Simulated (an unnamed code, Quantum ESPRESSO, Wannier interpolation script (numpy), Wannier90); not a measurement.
# Spin Hall response of Os

How well does Os turn a charge current into a spin current?

Main program and level: unnamed code; PBE, plane waves, spinors with spin–orbit coupling; Wannier interpolation.

**1. Starting point**

The structure is hexagonal, space group P6_3/mmc (No. 194). Conventional cell: a = 2.734 Å, b = 2.734 Å, c = 4.320 Å, α = 90.00°, β = 90.00°, γ = 120.00°. Os has 12 Os at 2.68 to 2.73 Å nearest.

Structure file:

```cif
data_structure
_symmetry_space_group_name_H-M 'P6_3/mmc'
_symmetry_Int_Tables_number 194
_cell_length_a 2.7341
_cell_length_b 2.7341
_cell_length_c 4.3197
_cell_angle_alpha 90.000
_cell_angle_beta 90.000
_cell_angle_gamma 120.000
_cell_volume 27.96
loop_
_atom_site_label
_atom_site_type_symbol
_atom_site_symmetry_multiplicity
_atom_site_Wyckoff_symbol
_atom_site_fract_x
_atom_site_fract_y
_atom_site_fract_z
_atom_site_occupancy
Os1 Os 2 c 0.33333 0.66667 0.25000 1
```

The cell is taken from the Crystallography Open Database. 

**2. The state with spin–orbit coupling**

Without spin–orbit coupling the spin Hall conductivity of a non-magnetic crystal vanishes, so the run uses two-component states. It also sets the energy scale for the windows of the Wannier step. A path through the zone is solved too, as a test for the model.

input.yaml

```yaml
crystal:
  lattice:
    - [2.7341, 0.0, 0.0]
    - [-1.36705, 2.3678000565, 0.0]
    - [0.0, 0.0, 4.3197]
  atoms:
    - { symbol: Os, position: [0.3333333333, 0.6666666667, 0.25] }
    - { symbol: Os, position: [0.6666666667, 0.3333333333, 0.75] }
kpoints:
  mp_grid: { grid: [9, 9, 5] }
  band_path:
    path:
      - [0.0, 0.0, 0.0]
      - [0.5, 0.0, 0.0]
      - [0.3333333333, 0.3333333333, 0.0]
      - [0.0, 0.0, 0.0]
      - [0.0, 0.0, 0.5]
      - [0.5, 0.0, 0.5]
    npoints: 15
scf:
  occupations: { method: fermi_dirac, width: 0.05 }
  n_extra_bands: 22
  max_iter: 120
hamiltonian:
  xc: pbe
magnetization:
  noncollinear: true
  spin_orbit: true
output:
  write_bands: true
  eigenvalues: true
checkpoint:
  write: ck
```

Launch:

```
> dft run input.yaml --threads 2 --pin off --max-ram 6144MiB --backend cpu --events-out ev --progress --plain --runs-dir out
```

Numbers of over 12 decimals in the logs are rounded to 6 here.

What it wrote:

```text
scf.n_extra_bands = 22 over 32 filled bands (N_el = 32.0): the run solves 54 bands
Engine: dft, aarch64-unknown-linux-gnu
Pseudopotentials: kind: paw_fr
Pseudopotential: Os, paw_fr, valence charge 16, recommended cutoff 420 eV (normal), Os.paw#standard-fr
Functional definition: PBE
  parameter kappa = 0.804
  parameter beta = 0.066725
  exchange = pbe_x(kappa = kappa, mu = beta*pi^2/3)
  correlation = pbe_c(beta = beta)
non-collinear run that drives no moment, with spin-orbit: no starting moment large enough to seed its density (crystal.atoms[].spin), no starting occupations that ask for one, no magnetisation constraint and no magnetic field, so the semilocal B_xc is pinned to zero
Crystal: 2 atoms, lattice volume = 27.965 Å³
Basis set: ecut = 420 eV, 537 PW (Γ)
Bands: 54, of which v1, the nominal top of the filled ones, is band 32 counted from 1 (31 counted from 0)
Symmetry: 24 space group operations + 24 with time reversal
Magnetic group: BNS 194.264 (UNI 1494), of the structure as read, at distance tolerance 3.0e-5 Å
k-points: 36 of 405
Projection manifold: j_resolved (fully-relativistic pseudo-atomic orbitals)
Non-local potential: Os, projectors of the file, l = 0: 3, l = 1: 4, l = 2: 4, l = 3: 2
PAW form: soft (Blöchl's): semilocal exchange-correlation on the pseudo side does not see the compensation charge
PAW one-centre angular grid: Os, 590 points (default); XC on 64 Gauss nodes
Initial density: superposition of atomic densities (chi_scale 0.1, normalization cell)
Initial wavefunctions: pseudopotential atomic-orbital guess
Functional: x = pbe(κ = 0.804, μ = 0.219515), c = pbe(β = 0.066725)
SCF iter   1: F=—  HF=-22827.975609 eV  |F-HF|=—  |Δ(HF+E_count)|=         —  Δρ=5.93e-2  dr2=8.45e-1  dr2_m=0.00e0 (ungated)  ethr=3.10e-3  |M|=0.00e0 ∫|m|=0.00e0 μB  |m|>n=0.0e0 m-floor=0.0e0 τ_xc=0.0e0  β_m=0.30  ⟨swp⟩=5.5  Hψ=4176  notcnv=0  defer=218
preconditioner: auto → none  [insulator: Δε(μ)=0.221 eV  Ē_g=14.952 eV  σ=0.050 eV  W_gap=0.74  n_scr=8 (ndim 8)  ℏωp=28.1 eV  f_vac=0.000  D(μ)=0.65/eV (n_scr^D=2)  ε∞_Penn≈4.5]
SCF iter   2: F=—  HF=-22827.733401 eV  |F-HF|=—  |Δ(HF+E_count)|=   2.42e-1  Δρ=3.14e-2  dr2=1.92e-1  dr2_m=0.00e0 (ungated)  ethr=2.64e-3  |M|=0.00e0 ∫|m|=0.00e0 μB  |m|>n=0.0e0 m-floor=0.0e0 τ_xc=0.0e0  β_m=0.43  ⟨swp⟩=2.1  Hψ=1309  notcnv=0  defer=510
SCF iter   3: F=—  HF=-22827.685245 eV  |F-HF|=—  |Δ(HF+E_count)|=   4.82e-2  Δρ=8.55e-3  dr2=6.39e-3  dr2_m=0.00e0 (ungated)  ethr=6.00e-4  |M|=0.00e0 ∫|m|=0.00e0 μB  |m|>n=0.0e0 m-floor=0.0e0 τ_xc=0.0e0  β_m=0.65  ⟨swp⟩=2.5  Hψ=1254  notcnv=0  defer=510
SCF iter   4: F=—  HF=-22827.686205 eV  |F-HF|=—  |Δ(HF+E_count)|=   9.60e-4  Δρ=1.53e-3  dr2=5.33e-4  dr2_m=0.00e0 (ungated)  ethr=2.00e-5  |M|=0.00e0 ∫|m|=0.00e0 μB  |m|>n=0.0e0 m-floor=0.0e0 τ_xc=0.0e0  β_m=0.65  ⟨swp⟩=2.8  Hψ=1415  notcnv=0  defer=506
SCF iter   5: F=—  HF=-22827.686048 eV  |F-HF|=—  |Δ(HF+E_count)|=   1.57e-4  Δρ=1.01e-4  dr2=8.01e-7  dr2_m=0.00e0 (ungated)  ethr=1.66e-6  |M|=0.00e0 ∫|m|=0.00e0 μB  |m|>n=0.0e0 m-floor=0.0e0 τ_xc=0.0e0  β_m=0.73  ⟨swp⟩=2.9  Hψ=1262  notcnv=0  defer=506
SCF iter   6: F=—  HF=-22827.686051 eV  |F-HF|=—  |Δ(HF+E_count)|=   2.53e-6  Δρ=1.58e-5  dr2=2.32e-8  dr2_m=0.00e0 (ungated)  ethr=3.13e-10  |M|=0.00e0 ∫|m|=0.00e0 μB  |m|>n=0.0e0 m-floor=0.0e0 τ_xc=0.0e0  β_m=0.76  ⟨swp⟩=7.6  Hψ=4017  notcnv=0
SCF iter   7: F=-22827.686051 eV  HF=-22827.686051 eV  |F-HF|=5.78e-10  |Δ(HF+E_count)|=   6.40e-9  Δρ=2.09e-6  dr2=1.01e-9  dr2_m=0.00e0 (ungated)  ethr=7.25e-11  |M|=0.00e0 ∫|m|=0.00e0 μB  |m|>n=0.0e0 m-floor=0.0e0 τ_xc=0.0e0  ⟨swp⟩=1.0  Hψ=2377  notcnv=0
SCF 1 converged in 7 iterations: F = -22827.686051 eV  dr2 = 1.01e-9
  greatest PAW one-centre occupation: 1.000 electrons in one spin orbital (limit 2), on the Os atom at site 1 (counted from 0), in its partial waves of l = 0
NSCF: frozen V_eff on 76 k-points
SCF converged after 7 iterations
Magnetization: |M| = 0.0000 μB,  M = (+0.0000, +0.0000, +0.0000) μB
Absolute magnetization: 0.0000 μB (∫|m|)
  site 0: m = (+0.0000, +0.0000, +0.0000) μB, |m| = 0.0000 μB  (R = 1.10 Å)
  site 1: m = (+0.0000, +0.0000, +0.0000) μB, |m| = 0.0000 μB  (R = 1.10 Å)
Free energy (F): -22827.686051 eV
Harris-Foulkes:  -22827.686051 eV  (|F-HF|=5.78e-10)
Internal energy: -22827.675794 eV  (E = F + TS)
E sigma→0 (E₀):  -22827.680923 eV
Entropy (-TS):   -0.010256 eV (-5.128 meV/atom)
Fermi energy:    26.251767 eV
--- Per-component energies (eV) ---
  E_band       = -136.893246
  E_kinetic    = 1124.892018
  E_local      = -1559.267490  (includes V_loc(G=0)·N_el)
  E_nonlocal   = -20.624190
  E_hartree    = 649.802368
  E_xc         = -534.248306
  E_vxc        = -569.516122  (∫ρ·V_xc dr)
  E_paw        = -18069.649768  (= ΣΔE_a)
  E_vpaw       = -411.983534  (= ΣTr[D̂ρ^β])
  E_aug_tail   = -0.000143  (compensation charges beyond the density's cutoff)
  E_ewald      = -4418.580283
  E_smearing   = -0.010256  (= −TS)
  E_closure    = 0.000000  (closes the sum)
  Σ components = -22827.686051   (vs F -22827.686051, Δ=0.00e0)
--- Band table (eV; the first three rows and the last of 36) ---
  k-point 0: bands = [... 28 lower, 24.2629, 24.2629, 24.5174, 24.5174, 24.8832, 24.8832, 25.9391, 25.9391, ... 18 higher]
  k-point 1: bands = [... 28 lower, 23.8757, 23.8757, 24.6220, 24.6220, 25.1688, 25.1688, 25.4289, 25.4289, ... 18 higher]
  k-point 2: bands = [... 28 lower, 23.0564, 23.0564, 23.3840, 23.3840, 26.3744, 26.3744, 26.5993, 26.5993, ... 18 higher]
  k-point 35: bands = [... 28 lower, 24.4093, 24.4093, 25.3336, 25.3336, 27.6989, 27.6989, 27.7873, 27.7873, ... 18 higher]
```

The job ended after 9.6 s (2 threads of Arm Neoverse V2, shared host; peak memory 0.39 GiB; 18 s of CPU time).

This step gave:

| Property | Result |
| --- | --- |
| Fermi energy | 26.25 eV |

The run, held to time reversal, converged; its Fermi energy lies at 26.25 eV on this program's zero.

**3. The Wannier set**

The dense sums are done on a tight-binding model made from this coarse mesh. The frozen window covers the Fermi energy, where the model has to be best; the outer window reaches high to give the trial orbitals states to project on.

Trial orbitals: Os 6s, Os 6p and Os 5d (36 spinor functions). The windows are counted from the Fermi energy of the run before: outer to 42.9 eV above it, frozen to 3.0 eV.

input.yaml, the sections that differ from step 2:

```yaml
kpoints:
  mp_grid: { grid: [9, 9, 5] }
checkpoint:
  read: ck
output:
  wannier:
    kmesh: [6, 6, 3]
    projections:
      - { species: Os, l: s, shell: 6 }
      - { species: Os, l: p, shell: 6 }
      - { species: Os, l: d, shell: 5 }
    seedname: w
    disentanglement: { window: [14.96, 69.12], frozen_window: [14.96, 29.25] }
# crystal, scf, hamiltonian, magnetization: as in step 2
```

What it wrote:

```text
Os: the file doesn't list 6p, so it is added from the neutral free atom; the dataset's partial waves leave at most 5.1e-3 of an orbital's norm unspanned inside its sphere
[...]
Crystal: 2 atoms, lattice volume = 27.965 Å³
Basis set: ecut = 420 eV, 537 PW (Γ)
Bands: 54, of which v1, the nominal top of the filled ones, is band 32 counted from 1 (31 counted from 0)
Symmetry: 24 space group operations + 24 with time reversal
[...]
k-points: 36 of 405
Projection manifold: j_resolved (fully-relativistic pseudo-atomic orbitals)
[...]
Stability of the state it starts from, as read at its close in the noncollinear treatment: not read negative (Ritz values of 1 − χ₀K, real part plus size of imaginary part, from 0.97 to 1.2, by its mixing steps under the symmetry group of the SCF that read it)
[...]
iter 1 solved again at ethr=2.59e-7 eV; its pass at ethr=3.10e-3 eV (dr2=8.28e-5 eV) is discarded
SCF iter   1: F=—  HF=-22827.686050 eV  |F-HF|=—  |Δ(HF+E_count)|=         —  Δρ=2.02e-6  dr2=9.43e-10  dr2_m=0.00e0 (ungated)  ethr=2.59e-7  |M|=0.00e0 ∫|m|=0.00e0 μB  |m|>n=0.0e0 m-floor=0.0e0 τ_xc=0.0e0  β_m=0.30  ⟨swp⟩=3.1  Hψ=6540  notcnv=0
eigensolver tolerance schedule: the retry pair's looser diagonalisation over-reported the residual by 87880.40 of it (diagonalisation noise at an unbounded share of the residual, at the tolerance the schedule requests for it); recorded, not acted on — ethr = c·dr2/N_el stays at c = 1.0e-1
[...]
SCF iter   2: F=-22827.686051 eV  HF=-22827.686051 eV  |F-HF|=1.09e-10  |Δ(HF+E_count)|=   3.62e-7  Δρ=1.12e-6  dr2=2.45e-10  dr2_m=0.00e0 (ungated)  ethr=2.95e-12  |M|=0.00e0 ∫|m|=0.00e0 μB  |m|>n=0.0e0 m-floor=0.0e0 τ_xc=0.0e0  ⟨swp⟩=5.8  Hψ=3344  notcnv=0
SCF 1 converged in 2 iterations: F = -22827.686051 eV  dr2 = 2.45e-10
[...]
NSCF: frozen V_eff on 17 k-points
the Wannier pass solved 17 of the 108 points of its mesh, and has the states at the others by symmetry: states obtained by the crystal's operations at points that were solved too leave a residual of 5.95e-13 eV (read by the count's bands and the next), within 4.76e-6 eV
[...]
SCF converged after 2 iterations
Magnetization: |M| = 0.0000 μB,  M = (+0.0000, +0.0000, +0.0000) μB
Absolute magnetization: 0.0000 μB (∫|m|)
  site 0: m = (+0.0000, +0.0000, +0.0000) μB, |m| = 0.0000 μB  (R = 1.10 Å)
  site 1: m = (+0.0000, +0.0000, +0.0000) μB, |m| = 0.0000 μB  (R = 1.10 Å)
Free energy (F): -22827.686051 eV
[...]
Internal energy: -22827.675794 eV  (E = F + TS)
E sigma→0 (E₀):  -22827.680922 eV
Entropy (-TS):   -0.010257 eV (-5.128 meV/atom)
Fermi energy:    26.251759 eV
[...]
--- Band table (eV; the first three rows and the last of 36) ---
  k-point 0: bands = [... 28 lower, 24.2629, 24.2629, 24.5174, 24.5174, 24.8832, 24.8832, 25.9391, 25.9391, ... 18 higher]
  k-point 1: bands = [... 28 lower, 23.8757, 23.8757, 24.6220, 24.6220, 25.1688, 25.1688, 25.4288, 25.4288, ... 18 higher]
  k-point 2: bands = [... 28 lower, 23.0564, 23.0564, 23.3840, 23.3840, 26.3743, 26.3743, 26.5993, 26.5993, ... 18 higher]
  k-point 35: bands = [... 28 lower, 24.4093, 24.4093, 25.3336, 25.3336, 27.6989, 27.6989, 27.7873, 27.7873, ... 18 higher]
```

Run time: 26 s. Hardware: 2 threads; peak memory 0.83 GiB.

The run wrote the overlaps, projections and energies for the next step.

**4. Sums over the zone**

Now the model is summed over the zone. Several meshes show the convergence; the finer ones use the symmetry of the state to skip equivalent points.

A script picks the subspace from the projections, lowers the spread by a short descent, and takes spin and orbital operators from the orthonormalised projections. Pairs of states closer than 0.02 eV are damped in the spin and orbital sums (the key broadening serves the optics alone). Meshes are rounded to multiples of the Wannier mesh, and the results are averaged over the point group, which imposes its zeros and equalities. The tops of the windows are set anew from the energies on the Wannier mesh. The key l_leaves_out drops the listed p shells from the orbital operator. 

berry.in

```
seed = w
model = projections
fermi_energy = 26.25177
temperature = 100
threads = 2
electrons = 16
meshes = 24 24 12  54 54 27  78 78 39
reduce_mesh = true
outer_window = 14.96 68.44
frozen_window = 14.96 29.25
subspace_iterations = 15
spread_steps = 150
start = atomic
l_leaves_out = 3 4  # p shells of the metals
broadening = 0.2
bands_file = bands.tsv
path = 0 0 0  0.5 0 0  0.33333333 0.33333333 0  0 0 0  0 0 0.5  0.5 0 0.5
check_window = 1.5
```

Launch:

```
> python berry.py berry.in
```

What it wrote:

```text
Wannier interpolation of Berry-phase quantities

 bands 88, functions 36, k-points 108 (6 6 3), neighbours 8
 states in the outer window: 64 to 70; frozen: 20 to 24
 subspace: Omega_I = 31.0950 A^2 after 15 iterations; least singular value of the projections 5.26e-02; spread descent 150 steps; share on the trial orbitals 0.9896
 total spread 40.3452 A^2
   n      centre (A)                     spread (A^2)
   1   -0.1866    2.0546    0.9800     1.1100
   2    0.1865    2.0552    0.9800     1.1096
   3    1.5542    0.3139    3.1401     1.1098
   4    1.1805    0.3152    3.1396     1.1106
   5   -0.0270    1.8829    1.6133     1.1884
   6    0.0244    1.8829    1.6132     1.1896
[...]
sums are averaged over 48 operations of the point group (24 with time reversal)
 Fermi level of the model for 16 electrons at 100 K: 26.1344 eV (-117 meV from the typed one)

 bands on the path within 1.5 eV of the Fermi level: miss against the run's own, r.m.s. 20.0 meV, largest 183 meV (668 levels)
 model ready after 32 s

 anomalous Hall conductivity at the Fermi level (S/cm)
   mesh            T = 0: yz          zx          xy    |  T: yz          zx          xy       seconds   points summed
   24   24   12          0.0         0.0         0.0  |         0.0         0.0         0.0       8.8      6912
   54   54   27          0.0         0.0         0.0  |         0.0         0.0         0.0       8.3      6480
   78   78   39          0.0         0.0         0.0  |         0.0         0.0         0.0      20.1     15876
 mesh 24 24 12: spin Hall z:xy x:yz y:zx     -67.9    -257.9    -160.3; orbital    4002.3    4742.5    4142.6; Nernst   0.000   0.000   0.000
 mesh 54 54 27: spin Hall z:xy x:yz y:zx     -33.2    -257.6     -87.5; orbital    4063.2    4728.7    4074.1; Nernst   0.000   0.000   0.000
 mesh 78 78 39: spin Hall z:xy x:yz y:zx     -51.5    -276.2     -99.8; orbital    4048.5    4730.4    4105.3; Nernst   0.000   0.000   0.000
 largest part removed by the averaging on the shifted mesh 24 24 12 (noise of model and mesh): ahc 2, shc 38, ohc 34

 at the Fermi level, T = 100 K: states below 15.990, density of states 1.115 /eV a cell
[...]
plasma energies xx yy zz (eV):    7.857    7.857    7.697
[...]
spin Hall conductivity ((hbar/e) S/cm); rows current, columns field
   x         0.0        0.0        0.0
             0.0        0.0     -276.2
             0.0       99.8        0.0
   y         0.0        0.0      276.2
             0.0        0.0        0.0
           -99.8        0.0        0.0
   z         0.0      -51.5        0.0
            51.5        0.0        0.0
             0.0        0.0        0.0
 orbital (atom-centred) Hall conductivity ((hbar/e) S/cm); rows current, columns field
   x         0.0        0.0        0.0
             0.0        0.0     4730.4
             0.0    -4105.3        0.0
   y         0.0        0.0    -4730.4
             0.0        0.0        0.0
          4105.3        0.0        0.0
   z         0.0     4048.5        0.0
         -4048.5        0.0        0.0
             0.0        0.0        0.0
[...]
done after 69 s
```

Run time: 69 s. Hardware: 2 threads; peak memory 0.55 GiB; 1.8 min of CPU time.

Counting electrons on the dense mesh moves the Fermi energy by -117 meV from the typed one; the mesh and smearing of the self-consistent run and the miss of the model all enter. All sums of the script use the moved value.

The model follows the run's bands within 1.5 eV of the Fermi energy to 20 meV r.m.s. and 183 meV at worst, inside the 50 and 400 meV that were set as limits.

Wannier model against the run's bands. The electronic bands at the labelled points (eV, zero at the Fermi level of the self-consistent run; # counts the bands kept):

```tsv
point	#11	#12	#13	#14	#15	#16	#17	#18
Γ	-1.99	-1.99	-1.73	-1.73	-1.37	-1.37	-0.31	-0.31
0.47 of the way	-2.13	-2.13	-1.45	-1.42	-0.98	-0.97	-0.58	-0.55
M	-2.00	-2.00	1.91	1.91	2.21	2.21	2.76	2.76
0.47 of the way	-1.89	-1.89	1.45	1.47	1.97	1.97	2.28	2.28
K	-1.48	-1.48	1.10	1.10	1.58	1.58	1.92	1.92
0.47 of the way	-2.15	-2.15	-0.89	-0.89	0.18	0.18	1.11	1.12
Γ	-1.99	-1.99	-1.73	-1.73	-1.37	-1.37	-0.31	-0.31
0.47 of the way	-2.49	-2.49	-2.08	-2.08	-0.91	-0.91	-0.66	-0.66
A	-3.10	-3.10	-3.07	-3.07	0.70	0.70	0.71	0.71
0.47 of the way	-2.11	-2.10	-2.10	-2.09	0.67	0.68	0.68	0.69
L	-0.36	-0.36	-0.36	-0.36	2.18	2.18	2.19	2.19
```

The same for DFT:

```tsv
point	#11	#12	#13	#14	#15	#16	#17	#18
Γ	-1.99	-1.99	-1.73	-1.73	-1.37	-1.37	-0.31	-0.31
M	-2.00	-2.00	1.91	1.91	2.21	2.21	2.76	2.76
K	-1.48	-1.48	1.10	1.10	1.58	1.58	1.92	1.92
Γ	-1.99	-1.99	-1.73	-1.73	-1.37	-1.37	-0.31	-0.31
A	-3.10	-3.10	-3.10	-3.10	0.68	0.68	0.68	0.68
L	-0.39	-0.39	-0.39	-0.39	2.18	2.18	2.18	2.18
```

On the meshes from coarse to fine the spin Hall component z:xy at 100 K reads -68, -33 and -52 (hbar/e) S/cm. The last step changes it by about 36 %, so the sum is not converged.

T = 100 K, mesh [78, 78, 39]. The spin Hall conductivity by shift of the Fermi energy, zero at the neutral filling; values in (hbar/e) S/cm:

```tsv
shift of the Fermi energy (eV)	z:xy	x:yz	y:zx
-1.50	-206	-343	-388
-1.35	-69.1	-137	-245
-1.20	162	122	-66.1
-1.05	16.8	-199	-88.3
-0.95	-121	-149	-35.7
-0.80	-232	-337	-166
-0.65	-306	-377	-186
-0.50	-292	-418	-161
-0.35	-240	-426	-151
-0.20	-166	-316	-144
-0.05	-89.1	-249	-152
0.00	-51.5	-276	-99.8
0.05	-38.4	-243	-126
0.20	50.5	-253	-84.8
0.35	138	-182	-1.7
0.50	260	-6.4	127
0.65	370	210	268
0.80	421	12	357
0.95	514	104	575
1.05	556	-38.6	591
1.20	476	-311	431
1.35	340	-127	587
1.50	334	142	713
```

The orbital current is built from atom-centred L of d and f shells and p of p-block atoms; its size, and at times its sign, hang on that choice and on the model.

T = 100 K, mesh [78, 78, 39]. Orbital Hall conductivity against shift of the Fermi energy, zero at the neutral filling; values in (hbar/e) S/cm:

```tsv
shift of the Fermi energy (eV)	z:xy	x:yz	y:zx
-1.50	4354	5081	3916
-1.40	4282	5005	3970
-1.35	4267	4969	3992
-1.25	4267	4875	4011
-1.20	4285	4835	4030
-1.10	4380	4781	4054
-1.00	4415	4749	4067
-0.95	4417	4750	4083
-0.85	4360	4735	4105
-0.75	4300	4701	4106
-0.70	4306	4693	4080
-0.60	4236	4700	4121
-0.55	4228	4710	4106
-0.45	4185	4725	4124
-0.35	4146	4729	4126
-0.30	4140	4744	4128
-0.20	4103	4738	4114
-0.10	4078	4722	4108
-0.05	4062	4731	4094
0.00	4048	4730	4105
0.05	4033	4734	4093
0.10	4019	4740	4088
0.20	3997	4740	4078
0.30	3965	4734	4075
0.35	3957	4717	4074
0.45	3939	4697	4050
0.55	3915	4667	4032
0.60	3848	4636	4051
0.70	3673	4576	4119
0.75	3565	4518	4179
0.85	3492	4467	4176
0.95	3354	4445	4302
1.00	3313	4396	4312
1.10	3211	4109	4204
1.20	3057	3837	4188
1.25	2968	3702	4213
1.35	2835	3548	4128
1.40	2783	3464	4054
1.50	2785	3313	3836
```

Lorentzian half width 0.2 eV; sound only where both levels lie in the frozen window. The interband conductivity by photon energy:

```tsv
photon energy (eV)	Re xx = Re yy (S/cm)	Re zz (S/cm)
0.000	1273	1589
0.200	1502	1842
0.400	1984	2525
0.600	2225	3321
0.800	2374	4175
1.000	2465	5701
1.200	2570	7527
1.400	2743	7725
1.600	3120	6450
1.800	3868	5599
2.000	5199	5670
2.200	7622	6809
2.400	11493	8869
2.600	15084	11359
2.800	17070	13132
3.000	16992	12821
3.200	15543	11320
3.400	14334	10219
3.600	13696	9850
3.800	13530	9773
4.000	13867	9954
4.200	14631	10534
4.400	14437	11109
4.600	13118	11466
4.800	11601	11734
5.000	10487	12097
5.200	9577	12099
5.400	8575	10993
5.600	7787	9275
5.800	7481	7900
6.000	7279	7053
```

(Part 1 of 2 ends here.)

[Logs and program files are shortened in this print: banners, set-up blocks, solver, clock and traceback lines can be left out without a mark of their own.]

[Logs are printed without paths, hosts, clocks, repeated set-up lines and the standing remarks that a program may print on its own settings, such as how far it seeks lower states.]

[Hosts, paths, dates, database ids (printed as entryN), source tags and the programs' standing remarks are cut or masked in the printed files.]

[Where a cell is said to come from a database of computed structures, the database is the Materials Project.]

[Lattice constants of own cells that a recipe calls measured were typed without a cited source.]

[This study's Quantum ESPRESSO runs used version 7.5.]
